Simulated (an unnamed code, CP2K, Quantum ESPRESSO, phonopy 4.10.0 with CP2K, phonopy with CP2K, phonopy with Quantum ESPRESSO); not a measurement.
# Osmium (P6_3/mmc): what a setting does to phonons from forces, part 2 of 2

Wanted: convergence of finite-displacement phonons of Osmium (P6_3/mmc).

Quantum ESPRESSO 7.5; DFT LDA, plane waves, GBRV ultrasoft pseudopotentials (first level; the others are named where they enter).

So far, highest optical zone-centre mode (no LO-TO term) (cm⁻¹): step 5 (force constants by phonopy, Quantum ESPRESSO LDA (own cell)) 228; step 10 (from forces to phonons, shift 0.001 Å, LDA, phonopy 4.10.0 with CP2K) 233; step 13 (force constants by phonopy, shift 0.005 Å, LDA, phonopy 4.10.0 with CP2K) 233; step 16 (force constants by phonopy, shift 0.05 Å, LDA, phonopy 4.10.0 with CP2K) 234; step 19 (force constants by phonopy, shift 0.1 Å, LDA, phonopy 4.10.0 with CP2K) 235.

## 21. Displaced cells, shift 0.2 Å

The input, forces.py:

```python
import os
import numpy as np
from ase.io import read, write
from ase.units import Rydberg
from ase.calculators.cp2k import CP2K
from glob import glob

INP = '''&FORCE_EVAL
 &DFT
  &XC
   &XC_FUNCTIONAL PADE
   &END
  &END
  &MGRID
   REL_CUTOFF 60
  &END
  &QS
   EPS_DEFAULT 1E-12
  &END
  &KPOINTS
   SCHEME MONKHORST-PACK 18 18 10
   GAMMA_CENTERED T
  &END
  &SCF
   EPS_SCF 2E-8
   SCF_GUESS ATOMIC
   ADDED_MOS 8
   &DIAGONALIZATION
   &END
   &MIXING
    METHOD BROYDEN_MIXING
    ALPHA 0.2
    NBUFFER 10
   &END
   &SMEAR
    METHOD FERMI_DIRAC
    ELECTRONIC_TEMPERATURE 1160
   &END
  &END
 &END
&END'''

def calculator(label):
    return CP2K(command='mpirun -n 4 cp2k.psmp -s', label=label, xc=None, basis_set='DZVP-MOLOPT-SR-GTH', basis_set_file='BASIS_MOLOPT',
                potential_file='GTH_POTENTIALS', pseudo_potential='GTH-PADE', cutoff=800 * Rydberg, max_scf=200,
                stress_tensor=False, print_level='MEDIUM', inp=INP)

forces = []
for name in sorted(glob('POSCAR-*')):
    atoms = read(name, format='vasp')
    atoms.calc = calculator(name.replace('POSCAR', 'disp'))
    forces.append(atoms.get_forces())
    print(name, 'energy', round(atoms.get_potential_energy(), 6), 'eV  largest force', round(float(abs(forces[-1]).max()), 5), 'eV/A', flush=True)
    atoms.calc.close()
np.save('forces.npy', np.array(forces))
```

The input, POSCAR:

```
Os
 1.0000000000000000
     2.7154645845978247    0.0000000000000000    0.0000000000000000
    -1.3577322922989128    2.3516613133386746    0.0000000000000000
     0.0000000000000000    0.0000000000000000    4.2909452999999989
 Os 
   2
Direct
  0.3333333333333333  0.6666666666666666  0.2500000000000000
  0.6666666666666665  0.3333333333333333  0.7500000000000000
```

The input, displace.py:

```python
import phonopy
from phonopy.interface.calculator import read_crystal_structure, write_supercells_with_displacements

cell, info = read_crystal_structure('POSCAR', interface_mode='vasp')
ph = phonopy.Phonopy(cell, supercell_matrix=[1, 1, 1], primitive_matrix='P')
ph.generate_displacements(distance=0.2)
write_supercells_with_displacements('vasp', ph.supercell, ph.supercells_with_displacements)
ph.save('phonopy_disp.yaml')
print(len(ph.supercells_with_displacements), 'displaced supercells of', len(ph.supercell), 'atoms')
```

Launch:

```sh
$ python displace.py
$ python forces.py
```

The largest force component is 3.4 eV/Å.

## 22. Force constants by phonopy, shift 0.2 Å

The input, phonons.py:

```python
import numpy as np
import phonopy

ph = phonopy.load('phonopy_disp.yaml', produce_fc=False, is_nac=False)
f = np.load('forces.npy')
ph.forces = f - f.mean(axis=1, keepdims=True)
ph.produce_force_constants()
ph.symmetrize_force_constants()
ph.run_qpoints([[0, 0, 0]])
print('THz', np.round(ph.qpoints.frequencies[0], 3))
ph.set_irreps([0, 0, 0], degeneracy_tolerance=0.05)
ph.show_irreps()
```

Launch:

```sh
$ python phonons.py
```

The highest optical mode goes from 228 cm⁻¹ in the first run to 240 cm⁻¹ in the same cell.

## 23. The two compared: Quantum ESPRESSO LDA GBRV ultrasoft 40 (own cell) and CP2K LDA DZVP-MOLOPT-SR-GTH 800, shift 0.2 A

Numbers from this step:

```
root-mean-square difference : 7.46 cm⁻¹
largest difference          : 12.64 cm⁻¹
```

Mode numbers are those of the first run; the acoustic modes at Γ are left out. Frequencies side by side, by row:

```
q (reciprocal lattice)  mode  Quantum ESPRESSO LDA GBRV ultrasoft 40 (own cell) (cm⁻¹)  CP2K LDA DZVP-MOLOPT-SR-GTH 800, shift 0.2 A (cm⁻¹)
                 0 0 0     4                                                     171.5                                                173.4
                 0 0 0     5                                                     171.5                                                173.4
                 0 0 0     6                                                     227.8                                                240.4
```

The largest difference on the solved modes is 12.6 cm⁻¹, 5.5 % of the first level's highest frequency, between 228 and 240 cm⁻¹ as paired by rank.

## 24. The ladder

Results are set side by side.

Optical modes at the zone centre, no LO-TO term. Levels:

```
                                            level  volume (Å³/atom)  highest (cm⁻¹)  median (cm⁻¹)  lowest optical (cm⁻¹)  imaginary modes
Quantum ESPRESSO LDA GBRV ultrasoft 40 (own cell)              13.7           227.8          171.5                  171.5                0
    CP2K LDA DZVP-MOLOPT-SR-GTH 800, shift 0.02 A              13.7           233.5          174.2                  174.2                0
   CP2K LDA DZVP-MOLOPT-SR-GTH 800, shift 0.001 A              13.7           233.5          174.2                  174.2                0
   CP2K LDA DZVP-MOLOPT-SR-GTH 800, shift 0.005 A              13.7           233.5          174.2                  174.2                0
    CP2K LDA DZVP-MOLOPT-SR-GTH 800, shift 0.05 A              13.7             234          174.2                  174.2                0
     CP2K LDA DZVP-MOLOPT-SR-GTH 800, shift 0.1 A              13.7           235.4          174.1                  174.1                0
     CP2K LDA DZVP-MOLOPT-SR-GTH 800, shift 0.2 A              13.7           240.4          173.4                  173.4                0
```

The highest mode spans 227.8 to 240.4 cm⁻¹ over the rows.

## 25. What came out

| Property | Result |
| --- | --- |
| space group after relaxation | P6_3/mmc |
| highest and lowest optical mode, Quantum ESPRESSO LDA GBRV ultrasoft 40 (own cell) | 228 and 172 cm⁻¹ |
| highest and lowest optical mode, CP2K LDA DZVP-MOLOPT-SR-GTH 800, shift 0.02 A | 234 and 174 cm⁻¹ |
| highest and lowest optical mode, CP2K LDA DZVP-MOLOPT-SR-GTH 800, shift 0.001 A | 234 and 174 cm⁻¹ |
| highest and lowest optical mode, CP2K LDA DZVP-MOLOPT-SR-GTH 800, shift 0.005 A | 234 and 174 cm⁻¹ |
| highest and lowest optical mode, CP2K LDA DZVP-MOLOPT-SR-GTH 800, shift 0.05 A | 234 and 174 cm⁻¹ |
| highest and lowest optical mode, CP2K LDA DZVP-MOLOPT-SR-GTH 800, shift 0.1 A | 235 and 174 cm⁻¹ |
| highest and lowest optical mode, CP2K LDA DZVP-MOLOPT-SR-GTH 800, shift 0.2 A | 240 and 173 cm⁻¹ |
| highest optical zone-centre mode (no LO-TO term) (first level) | 227.8 cm⁻¹ |

What this shows: Beside shift 0.02 A, shift 0.001 A, shift 0.005 A, shift 0.05 A and shift 0.1 A hold all modes within the tolerance of 2 cm⁻¹, while shift 0.2 A moves one by 6.9 cm⁻¹. Against the plane-wave reference shift 0.02 A misses by 1.7 % of its highest frequency (root mean square), an offset that the series doesn't resolve (program, basis, potentials). With Quantum ESPRESSO LDA the optical modes of Osmium at the zone centre run from 171 to 228 cm⁻¹, so it is stable at Γ. No row of the table has an imaginary mode at the zone centre; other wavevectors were not solved. All members share one cell. Only the limit of small shifts gives harmonic frequencies; anharmonic terms grow as the square of the shift, soonest in soft modes. Linewidths and thermal expansion are left out. Spin-orbit coupling is left out, which can matter for the heavy elements here. In a metal the frequencies hang on the k mesh and the smearing, most of all near Kohn anomalies. The unnamed code's run uses PAW files made for PBE under another functional. The electrons are smeared by 0.0999611 eV in the forces, which acts like an electron temperature; in a metal or semimetal, modes can move by several per cent with it and with the k mesh.

[Host names and launcher messages were left out of these logs when they were recorded.]

[Logs are printed without paths, hosts, clocks, repeated set-up lines and the standing remarks that a program may print on its own settings, such as how far it seeks lower states.]

[Hosts, paths, dates, database ids (printed as entryN), source tags and the programs' standing remarks are cut or masked in the printed files.]
